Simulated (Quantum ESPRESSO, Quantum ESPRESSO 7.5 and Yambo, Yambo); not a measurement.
# A GW chain in Yambo: BaO2 (I4/mmm)

Aim: the G0W0 gap of BaO2 (I4/mmm) on LDA, step by step.

Method: LDA and many-body steps on it, plane waves, in Quantum ESPRESSO 7.5 and Yambo 5.3.0.

**1. Starting point**

Symmetry: I4/mmm, No. 139, tetragonal system. Conventional cell: a = 3.802 Å, b = 3.802 Å, c = 6.779 Å, α = 90.00°, β = 90.00°, γ = 90.00°. Nearest to Ba lie 10 O at 2.66 to 2.79 Å. Nearest to O lie 1 O at 1.46 Å and 5 Ba at 2.66 to 2.79 Å. Farther neighbours and most contacts between anions are not listed.

Structure file:

```cif
data_structure
_symmetry_space_group_name_H-M 'I4/mmm'
_symmetry_Int_Tables_number 139
_cell_length_a 3.8016
_cell_length_b 3.8016
_cell_length_c 6.7786
_cell_angle_alpha 90.000
_cell_angle_beta 90.000
_cell_angle_gamma 90.000
_cell_volume 97.97
loop_
_atom_site_label
_atom_site_type_symbol
_atom_site_symmetry_multiplicity
_atom_site_Wyckoff_symbol
_atom_site_fract_x
_atom_site_fract_y
_atom_site_fract_z
_atom_site_occupancy
Ba1 Ba 2 a 0.00000 0.00000 0.00000 1
O1 O 4 e 0.00000 0.00000 0.39230 1
```

Geometry: measured (diffraction); atoms relaxed with LDA. The runs that relaxed it are not among those shown. Spin-orbit coupling is left out unless a step names it.

**2. Ground state**

This step: Quantum ESPRESSO 7.5; DFT, LDA, plane waves, norm-conserving pseudopotentials.

The ground-state density comes first.

Contents of pw.in:

```
&control
  calculation = 'scf'
  prefix = 'x'
  outdir = 'o'
  pseudo_dir = 'pseudo'
/
&system
  ibrav = 0
  nat = 3
  ntyp = 2
  ecutwfc = 72.0
  nbnd = 16
  force_symmorphic = .true.
/
&electrons
  conv_thr = 1e-10
  electron_maxstep = 80
  mixing_beta = 0.5
/
ATOMIC_SPECIES
  Ba 137.33 Ba.upf
  O 15.999 O.upf
CELL_PARAMETERS angstrom
  -1.9008000000 1.9008000000 3.3893000000
  1.9008000000 -1.9008000000 3.3893000000
  1.9008000000 1.9008000000 -3.3893000000
ATOMIC_POSITIONS crystal
  Ba 0.0000000000 0.0000000000 0.0000000000
  O 0.3922959898 0.3922959898 0.0000000000
  O 0.6077040102 0.6077040102 0.0000000000
K_POINTS automatic
  8 8 8 0 0 0
```

The run is started by

```sh
> OMP_NUM_THREADS=1 mpirun -n 4 pw.x -nk 4 -in pw.in > pw.out
```

What it wrote:

```text
Program PWSCF v.7.5 starts

     This program is part of the open-source Quantum ESPRESSO suite
     for quantum simulation of materials; please cite
         "P. Giannozzi et al., J. Phys.:Condens. Matter 21 395502 (2009);
         "P. Giannozzi et al., J. Phys.:Condens. Matter 29 465901 (2017);
         "P. Giannozzi et al., J. Chem. Phys. 152 154105 (2020);
     in publications or presentations arising from this work. More details at
     Message from routine setup:
     using ibrav=0 with symmetry is DISCOURAGED, use correct ibrav instead

     G-vector sticks info

     bravais-lattice index     =            0
     lattice parameter (alat)  =       8.1748  a.u.
     unit-cell volume          =     330.5517 (a.u.)^3
     number of atoms/cell      =            3
     number of atomic types    =            2
     number of electrons       =        22.00
     number of Kohn-Sham states=           16
     kinetic-energy cutoff     =      72.0000  Ry
     charge density cutoff     =     288.0000  Ry
     scf convergence threshold =      1.0E-10
     mixing beta               =       0.5000
     number of iterations used =            8  plain     mixing
     Exchange-correlation= SLA  PW   NOGX NOGC
                           (   1   4   0   0   0   0   0)

     celldm(1)=   8.174772  celldm(2)=   0.000000  celldm(3)=   0.000000
     celldm(4)=   0.000000  celldm(5)=   0.000000  celldm(6)=   0.000000

     crystal axes: (cart. coord. in units of alat)
               a(1) = (  -0.439400   0.439400   0.783490 )
               a(2) = (   0.439400  -0.439400   0.783490 )
               a(3) = (   0.439400   0.439400  -0.783490 )

     reciprocal axes: (cart. coord. in units 2 pi/alat)
               b(1) = (  0.000000  1.137916  0.638171 )
               b(2) = (  1.137916  0.000000  0.638171 )
               b(3) = (  1.137916  1.137916  0.000000 )
     Pseudo is Norm-conserving + core correction, Zval = 10.0
     Generated using ONCVPSP code by D. R. Hamann
     Using radial grid of 1912 points,  6 beta functions with:
     Pseudo is Norm-conserving + core correction, Zval =  6.0
     Generated using ONCVPSP code by D. R. Hamann
     Using radial grid of  926 points,  5 beta functions with:
     Ba               10.00   137.33000     Ba( 1.00)
     O                 6.00    15.99900     O ( 1.00)

     16 Sym. Ops., with inversion, found

   Cartesian axes

     site n.     atom                  positions (alat units)
         1        Ba     tau(   1) = (   0.0000000   0.0000000   0.0000000  )
         2        O      tau(   2) = (   0.0000000   0.0000000   0.6147197  )
         3        O      tau(   3) = (  -0.0000000  -0.0000000   0.9522596  )

     number of k points=    59
                       cart. coord. in units 2pi/alat
        k(    1) = (   0.0000000   0.0000000   0.0000000), wk =   0.0039062
        k(    2) = (   0.1422395   0.1422395   0.0000000), wk =   0.0156250
        k(    3) = (   0.2844791   0.2844791   0.0000000), wk =   0.0156250
        k(    4) = (   0.4267186   0.4267186   0.0000000), wk =   0.0156250
        k(    5) = (  -0.5689582  -0.5689582   0.0000000), wk =   0.0078125
        k(    6) = (   0.1422395   0.0000000   0.0797713), wk =   0.0312500
        k(    7) = (   0.2844791   0.1422395   0.0797713), wk =   0.0625000
        k(    8) = (   0.4267186   0.2844791   0.0797713), wk =   0.0625000
        k(    9) = (   0.5689582   0.4267186   0.0797713), wk =   0.0625000
        k(   10) = (   0.2844791   0.0000000   0.1595426), wk =   0.0312500
     [... 47 further rows ...]
        k(   58) = (  -0.9956768  -0.1422395   0.0000000), wk =   0.0156250
        k(   59) = (  -1.1379164  -1.1379164  -0.6381705), wk =   0.0039062

     Dense  grid:    27291 G-vectors     FFT dimensions: (  45,  45,  45)

     Initial potential from superposition of free atoms

     starting charge      21.9858, renormalised to      22.0000
     Starting wfcs are   13 randomized atomic wfcs +    3 random wfcs

     per-process dynamical memory:    33.9 Mb

     Self-consistent Calculation

     iteration #  1     ecut=    72.00 Ry     beta= 0.50

     total energy              =    -122.38303304 Ry
     estimated scf accuracy    <       0.36105061 Ry

     iteration #  2     ecut=    72.00 Ry     beta= 0.50

     total energy              =    -122.46202576 Ry
     estimated scf accuracy    <       0.07559014 Ry

     iteration #  3     ecut=    72.00 Ry     beta= 0.50

     total energy              =    -122.47470379 Ry
     estimated scf accuracy    <       0.00641775 Ry

     iteration #  4     ecut=    72.00 Ry     beta= 0.50

     total energy              =    -122.47507871 Ry
     estimated scf accuracy    <       0.00016626 Ry

     iteration #  5     ecut=    72.00 Ry     beta= 0.50

     total energy              =    -122.47509384 Ry
     estimated scf accuracy    <       0.00000575 Ry

     iteration #  6     ecut=    72.00 Ry     beta= 0.50

     total energy              =    -122.47509454 Ry
     estimated scf accuracy    <       0.00000042 Ry

     iteration #  7     ecut=    72.00 Ry     beta= 0.50

     total energy              =    -122.47509465 Ry
     estimated scf accuracy    <       0.00000003 Ry

     iteration #  8     ecut=    72.00 Ry     beta= 0.50

     total energy              =    -122.47509465 Ry
     estimated scf accuracy    <          1.3E-09 Ry

     iteration #  9     ecut=    72.00 Ry     beta= 0.50

     total energy              =    -122.47509465 Ry
     estimated scf accuracy    <          1.1E-10 Ry

     iteration # 10     ecut=    72.00 Ry     beta= 0.50

     End of self-consistent calculation

          k = 0.0000 0.0000 0.0000 (  3385 PWs)   bands (ev):

   -17.7392 -12.1808  -5.3638  -2.3717  -2.3717  -2.3541   2.0471   4.8931
     4.8931   7.4058   7.4058  11.6959  12.9636  13.8266  15.6149  16.3676

          k = 0.1422 0.1422 0.0000 (  3403 PWs)   bands (ev):

   -17.6738 -12.2714  -5.4206  -2.5265  -2.3424  -2.2636   2.1258   4.2534
     4.9235   7.2113   7.7290  12.4116  13.7296  13.7817  15.6029  15.7132

          k = 0.2845 0.2845 0.0000 (  3410 PWs)   bands (ev):

   -17.5234 -12.4186  -5.5797  -2.8767  -2.4955  -2.2422   2.3372   3.8577
     5.0413   6.7793   8.2973  13.6737  14.3168  14.7600  15.0635  15.3413

          k = 0.4267 0.4267 0.0000 (  3396 PWs)   bands (ev):

     [... further k-points ...]

     highest occupied, lowest unoccupied level (ev):     8.6013   10.5066

!    total energy              =    -122.47509465 Ry
     estimated scf accuracy    <          1.2E-11 Ry

     The total energy is the sum of the following terms:
     one-electron contribution =     -23.18043867 Ry
     hartree contribution      =      24.93625592 Ry
     xc contribution           =     -29.79699252 Ry
     ewald contribution        =     -94.43391938 Ry

     convergence has been achieved in  10 iterations

     XML data file, charge density, pseudopotentials, collected wavefunctions

=------------------------------------------------------------------------------=
   JOB DONE.
=------------------------------------------------------------------------------=
```

Run time: 30 s. Hardware: 4 MPI ranks of Intel Xeon Platinum 8259CL at 2.50GHz (Skylake/Cascade Lake), shared host; peak memory 0.32 GiB.

This step gave:

* total energy: -1666.3586 eV
* gap: 1.905 eV
* k of the valence top: -0.5, -0.5, -0.5
* k of the conduction bottom: -0.5, -0.5, -0.5
* least direct gap: 1.905 eV

The gap is direct, at (-0.500, -0.500, -0.500).

**3. Bands along the symmetry lines**

The cheap functional maps the bands first; the places of the edges decide which points the dearer methods must see.

Contents of pw.in:

```
&control
  calculation = 'bands'
  prefix = 'x'
  outdir = 'o'
  pseudo_dir = 'pseudo'
/
&system
  ibrav = 0
  nat = 3
  ntyp = 2
  ecutwfc = 72.0
  nbnd = 17
  force_symmorphic = .true.
/
&electrons
  conv_thr = 1e-9
  electron_maxstep = 80
  diago_full_acc = .true.
  diago_thr_init = 5e-6
/
ATOMIC_SPECIES
  Ba 137.33 Ba.upf
  O 15.999 O.upf
CELL_PARAMETERS angstrom
  -1.9008000000 1.9008000000 3.3893000000
  1.9008000000 -1.9008000000 3.3893000000
  1.9008000000 1.9008000000 -3.3893000000
ATOMIC_POSITIONS crystal
  Ba 0.0000000000 0.0000000000 0.0000000000
  O 0.3922959898 0.3922959898 0.0000000000
  O 0.6077040102 0.6077040102 0.0000000000
K_POINTS crystal
  76
  0.00000000 0.00000000 0.00000000 1
  0.00000000 0.00000000 0.06250000 1
  0.00000000 0.00000000 0.12500000 1
  0.00000000 0.00000000 0.18750000 1
  0.00000000 0.00000000 0.25000000 1
  0.00000000 0.00000000 0.31250000 1
  0.00000000 0.00000000 0.37500000 1
  0.00000000 0.00000000 0.43750000 1
  0.00000000 0.00000000 0.50000000 1
  0.03125000 0.03125000 0.46875000 1
  0.06250000 0.06250000 0.43750000 1
  0.09375000 0.09375000 0.40625000 1
  0.12500000 0.12500000 0.37500000 1
  0.15625000 0.15625000 0.34375000 1
  0.18750000 0.18750000 0.31250000 1
  0.21875000 0.21875000 0.28125000 1
  0.25000000 0.25000000 0.25000000 1
  0.21875000 0.28125000 0.21875000 1
  0.18750000 0.31250000 0.18750000 1
  0.15625000 0.34375000 0.15625000 1
  0.12500000 0.37500000 0.12500000 1
  0.09375000 0.40625000 0.09375000 1
  0.06250000 0.43750000 0.06250000 1
  0.03125000 0.46875000 0.03125000 1
  0.00000000 0.50000000 0.00000000 1
  0.00000000 0.43750000 0.00000000 1
  0.00000000 0.37500000 0.00000000 1
  0.00000000 0.31250000 0.00000000 1
  0.00000000 0.25000000 0.00000000 1
  0.00000000 0.18750000 0.00000000 1
  0.00000000 0.12500000 0.00000000 1
  0.00000000 0.06250000 0.00000000 1
  0.00000000 0.00000000 0.00000000 1
  0.06250000 0.06250000 -0.06250000 1
  0.12500000 0.12500000 -0.12500000 1
  0.18750000 0.18750000 -0.18750000 1
  0.25000000 0.25000000 -0.25000000 1
  0.31250000 0.31250000 -0.31250000 1
  0.37500000 0.37500000 -0.37500000 1
  0.43750000 0.43750000 -0.43750000 1
  0.50000000 0.50000000 -0.50000000 1
  0.47857885 0.52142115 -0.47857885 1
  0.45715770 0.54284230 -0.45715770 1
  0.43573656 0.56426344 -0.43573656 1
  0.41431541 0.58568459 -0.41431541 1
  0.39289426 0.60710574 -0.39289426 1
  0.37147312 0.62852688 -0.37147312 1
  0.35005197 0.64994803 -0.35005197 1
  0.32863082 0.67136918 -0.32863082 1
  -0.32863082 0.32863082 0.32863082 1
  -0.28755197 0.28755197 0.28755197 1
  -0.24647311 0.24647311 0.24647311 1
  -0.20539426 0.20539426 0.20539426 1
  -0.16431541 0.16431541 0.16431541 1
  -0.12323656 0.12323656 0.12323656 1
  -0.08215770 0.08215770 0.08215770 1
  -0.04107885 0.04107885 0.04107885 1
  0.00000000 0.00000000 0.00000000 1
  0.00000000 0.00000000 0.50000000 1
  -0.01965771 0.01965771 0.50000000 1
  -0.03931541 0.03931541 0.50000000 1
  -0.05897312 0.05897312 0.50000000 1
  -0.07863083 0.07863083 0.50000000 1
  -0.09828853 0.09828853 0.50000000 1
  -0.11794624 0.11794624 0.50000000 1
  -0.13760394 0.13760394 0.50000000 1
  -0.15726165 0.15726165 0.50000000 1
  0.50000000 0.50000000 -0.15726165 1
  0.50000000 0.50000000 -0.20010394 1
  0.50000000 0.50000000 -0.24294624 1
  0.50000000 0.50000000 -0.28578853 1
  0.50000000 0.50000000 -0.32863082 1
  0.50000000 0.50000000 -0.37147312 1
  0.50000000 0.50000000 -0.41431541 1
  0.50000000 0.50000000 -0.45715771 1
  0.50000000 0.50000000 -0.50000000 1
```

What it wrote:

```text
[banner, memory and clock lines left out]
Program PWSCF v.7.5 starts

     Atomic positions and unit cell read from directory:
     o/x.save/

     Message from routine setup:
     using ibrav=0 with symmetry is DISCOURAGED, use correct ibrav instead

     G-vector sticks info

     bravais-lattice index     =            0
     lattice parameter (alat)  =       8.1748  a.u.
     unit-cell volume          =     330.5517 (a.u.)^3
     number of atoms/cell      =            3
     number of atomic types    =            2
     number of electrons       =        22.00
     number of Kohn-Sham states=           17
     kinetic-energy cutoff     =      72.0000  Ry
     charge density cutoff     =     288.0000  Ry
     Exchange-correlation= SLA  PW   NOGX NOGC
                           (   1   4   0   0   0   0   0)

     celldm(1)=   8.174772  celldm(2)=   0.000000  celldm(3)=   0.000000
     celldm(4)=   0.000000  celldm(5)=   0.000000  celldm(6)=   0.000000

     crystal axes: (cart. coord. in units of alat)
               a(1) = (  -0.439400   0.439400   0.783490 )
               a(2) = (   0.439400  -0.439400   0.783490 )
               a(3) = (   0.439400   0.439400  -0.783490 )

     reciprocal axes: (cart. coord. in units 2 pi/alat)
               b(1) = (  0.000000  1.137916  0.638171 )
               b(2) = (  1.137916  0.000000  0.638171 )
               b(3) = (  1.137916  1.137916  0.000000 )
     Pseudo is Norm-conserving + core correction, Zval = 10.0
     Generated using ONCVPSP code by D. R. Hamann
     Using radial grid of 1912 points,  6 beta functions with:
     Pseudo is Norm-conserving + core correction, Zval =  6.0
     Generated using ONCVPSP code by D. R. Hamann
     Using radial grid of  926 points,  5 beta functions with:
     Ba               10.00   137.33000     Ba( 1.00)
     O                 6.00    15.99900     O ( 1.00)

     16 Sym. Ops., with inversion, found

   Cartesian axes

     site n.     atom                  positions (alat units)
         1        Ba     tau(   1) = (   0.0000000   0.0000000   0.0000000  )
         2        O      tau(   2) = (   0.0000000   0.0000000   0.6147197  )
         3        O      tau(   3) = (  -0.0000000  -0.0000000   0.9522596  )

     number of k points=    76
                       cart. coord. in units 2pi/alat
        k(    1) = (   0.0000000   0.0000000   0.0000000), wk =   0.0263158
        k(    2) = (   0.0711198   0.0711198   0.0000000), wk =   0.0263158
        k(    3) = (   0.1422395   0.1422395   0.0000000), wk =   0.0263158
[...]
[... 64 further rows ...]
        k(   75) = (   0.0487509   0.0487509   0.6381705), wk =   0.0263158
        k(   76) = (   0.0000000   0.0000000   0.6381705), wk =   0.0263158

     Dense  grid:    27291 G-vectors     FFT dimensions: (  45,  45,  45)

     The potential is recalculated from file :
     o/x.save/charge-density

     Starting wfcs are   13 randomized atomic wfcs +    4 random wfcs

     Band Structure Calculation

     End of band structure calculation

          k = 0.0000 0.0000 0.0000 (  3385 PWs)   bands (ev):

   -17.7392 -12.1808  -5.3638  -2.3717  -2.3717  -2.3540   2.0470   4.8930
     4.8930   7.4058   7.4058  11.6959  12.9636  13.8266  15.6149  15.7765
    16.3678

          k = 0.0711 0.0711 0.0000 (  3389 PWs)   bands (ev):

   -17.7220 -12.2061  -5.3780  -2.4125  -2.3529  -2.3331   2.0671   4.6923
[...]
16.0395

          k = 0.1422 0.1422 0.0000 (  3403 PWs)   bands (ev):

[...]
15.8810

[...]
k =-0.0000-0.0000 0.3989 (  3417 PWs)   bands (ev):

[...]
k = 0.0975-0.0000 0.6382 (  3420 PWs)   bands (ev):

[...]
k = 0.6544-0.0000 0.0000 (  3420 PWs)   bands (ev):

[...]
k = 0.5609 0.0000-0.0000 (  3408 PWs)   bands (ev):

[...]
k = 0.4674 0.0000-0.0000 (  3406 PWs)   bands (ev):

[...]
k = 0.6137 0.5242-0.0000 (  3428 PWs)   bands (ev):

[...]
k = 0.7255 0.4124-0.0000 (  3420 PWs)   bands (ev):

[...]
k = 0.7479 0.3900-0.0000 (  3424 PWs)   bands (ev):

[...]
k = 0.0488 0.0488 0.6382 (  3430 PWs)   bands (ev):

[...]
17.2236

          k = 0.0000 0.0000 0.6382 (  3438 PWs)   bands (ev):

   -17.5466 -12.3041  -6.6806  -2.6511  -2.6511  -1.5038   3.0339   4.9273
     4.9273   8.6013   8.6013  10.5066  13.0149  14.3102  16.5208  17.1636
    17.2483

     XML data file, pseudopotentials, collected wavefunctions
```

It took 8.8 s on 4 MPI ranks; peak memory 0.25 GiB.

This step gave:

```yaml
gap: 1.905 eV
k_of_the_valence_top: 0.5, 0.5, -0.5
k_of_the_conduction_bottom: 0.5, 0.5, -0.5
least_direct_gap: 1.905 eV
```

The gap is 1.905 eV, as in the run before at this level.

The electronic bands at the labelled points (eV, zero at the top of the highest filled band):

```tsv
point	band 8	band 9	band 10	band 11	band 12	band 13	band 14	band 15
Γ	-3.71	-3.71	-1.20	-1.20	3.09	4.36	5.23	7.01
halfway	-4.74	-3.56	-1.82	-0.30	5.07	5.72	6.16	6.46
X	-3.36	-3.32	-2.36	-0.26	4.93	6.21	6.47	7.92
halfway	-3.39	-3.38	-2.00	-0.54	4.17	6.21	6.49	6.93
P	-3.42	-3.42	-1.25	-1.25	3.54	6.35	6.35	6.50
halfway	-4.10	-4.10	-0.89	-0.86	3.36	5.58	6.56	7.14
N	-4.98	-4.83	-0.48	-0.35	3.10	4.83	5.88	7.10
halfway	-4.39	-4.29	-0.92	-0.80	4.03	4.14	5.99	6.49
Γ	-3.71	-3.71	-1.20	-1.20	3.09	4.36	5.23	7.01
halfway	-3.72	-3.72	-0.54	-0.54	2.41	3.25	4.95	7.51
M	-3.67	-3.67	0.00	0.00	1.91	4.41	5.71	7.92
halfway	-4.03	-3.97	-0.07	-0.04	2.61	4.45	6.43	6.68
S	-4.65	-4.53	-0.30	-0.19	4.29	4.53	5.55	7.55
jump to S0	-4.65	-4.53	-0.30	-0.19	4.29	4.53	5.55	7.55
halfway	-4.65	-4.54	-1.01	-0.81	4.98	5.04	5.77	6.84
Γ	-3.71	-3.71	-1.20	-1.20	3.09	4.36	5.23	7.01
jump to X	-3.36	-3.32	-2.36	-0.26	4.93	6.21	6.47	7.92
halfway	-3.61	-3.39	-2.16	-0.24	4.90	6.10	6.78	7.94
R	-4.23	-3.46	-1.61	-0.20	4.79	5.86	6.53	7.30
jump to G	-4.23	-3.46	-1.61	-0.20	4.79	5.86	6.53	7.30
halfway	-4.58	-3.63	-0.28	-0.06	3.27	4.49	6.13	6.73
M	-3.67	-3.67	0.00	0.00	1.91	4.41	5.71	7.92
```

The electronic bands as a text plot (rows in eV, shown from -8.0 to 6.7 only; labels by their first letter):

```
    6.4 |   +++++++++++++++    ++           ++      +   +    ++
    5.8 |   ++         ++  +++++          ++  ++ + ++    ++++  ++
    5.2 |+++++++++       ++     ++++   +++      +++++++++
    4.6 |++ +     ++       ++++ +++++++   +++++++++ + ++ ++++++++
    4.0 |  +        +          ++    +   +           +
    3.4 |++          ++++++++++  +++  +++     +       ++     +
    2.7 |                           +++      +                +
    2.1 |                              ++++++                  ++
    1.5 |
    0.9 |
    0.3 |                                 **                    *
   -0.3 |   ********      *****        ***  ******      ********
   -0.9 |***        ******    *********          *******   **
   -1.6 | ****      **                                    *
   -2.2 |     ******                                    **
   -2.8 |
   -3.4 |  *************                 ***            *********
   -4.0 |**    *        *      **********   ***     **** **   ***
   -4.6 |  ****          *******              *******      ***
   -5.2 |           ***********       ****
   -5.9 |     ******           **    *    ********      *********
   -6.5 |*****                   ****             ******
   -7.1 |
   -7.7 |
         Γ        X  P      N      Γ      M   S|S     Γ|XR|G    M
```

(Continued in part 2 of 3.)

[Paths, hosts, dates, memory and timing lines, banners, echoed tables and standing remarks are left out of the program output.]

[Logs are printed without paths, hosts, clocks, repeated set-up lines and the standing remarks that a program may print on its own settings, such as how far it seeks lower states.]

[Runs of the session that timed out or met a known fault of the program may be left out.]

[Hosts, paths, dates, database ids (printed as entryN), source tags and the programs' standing remarks are cut or masked in the printed files.]
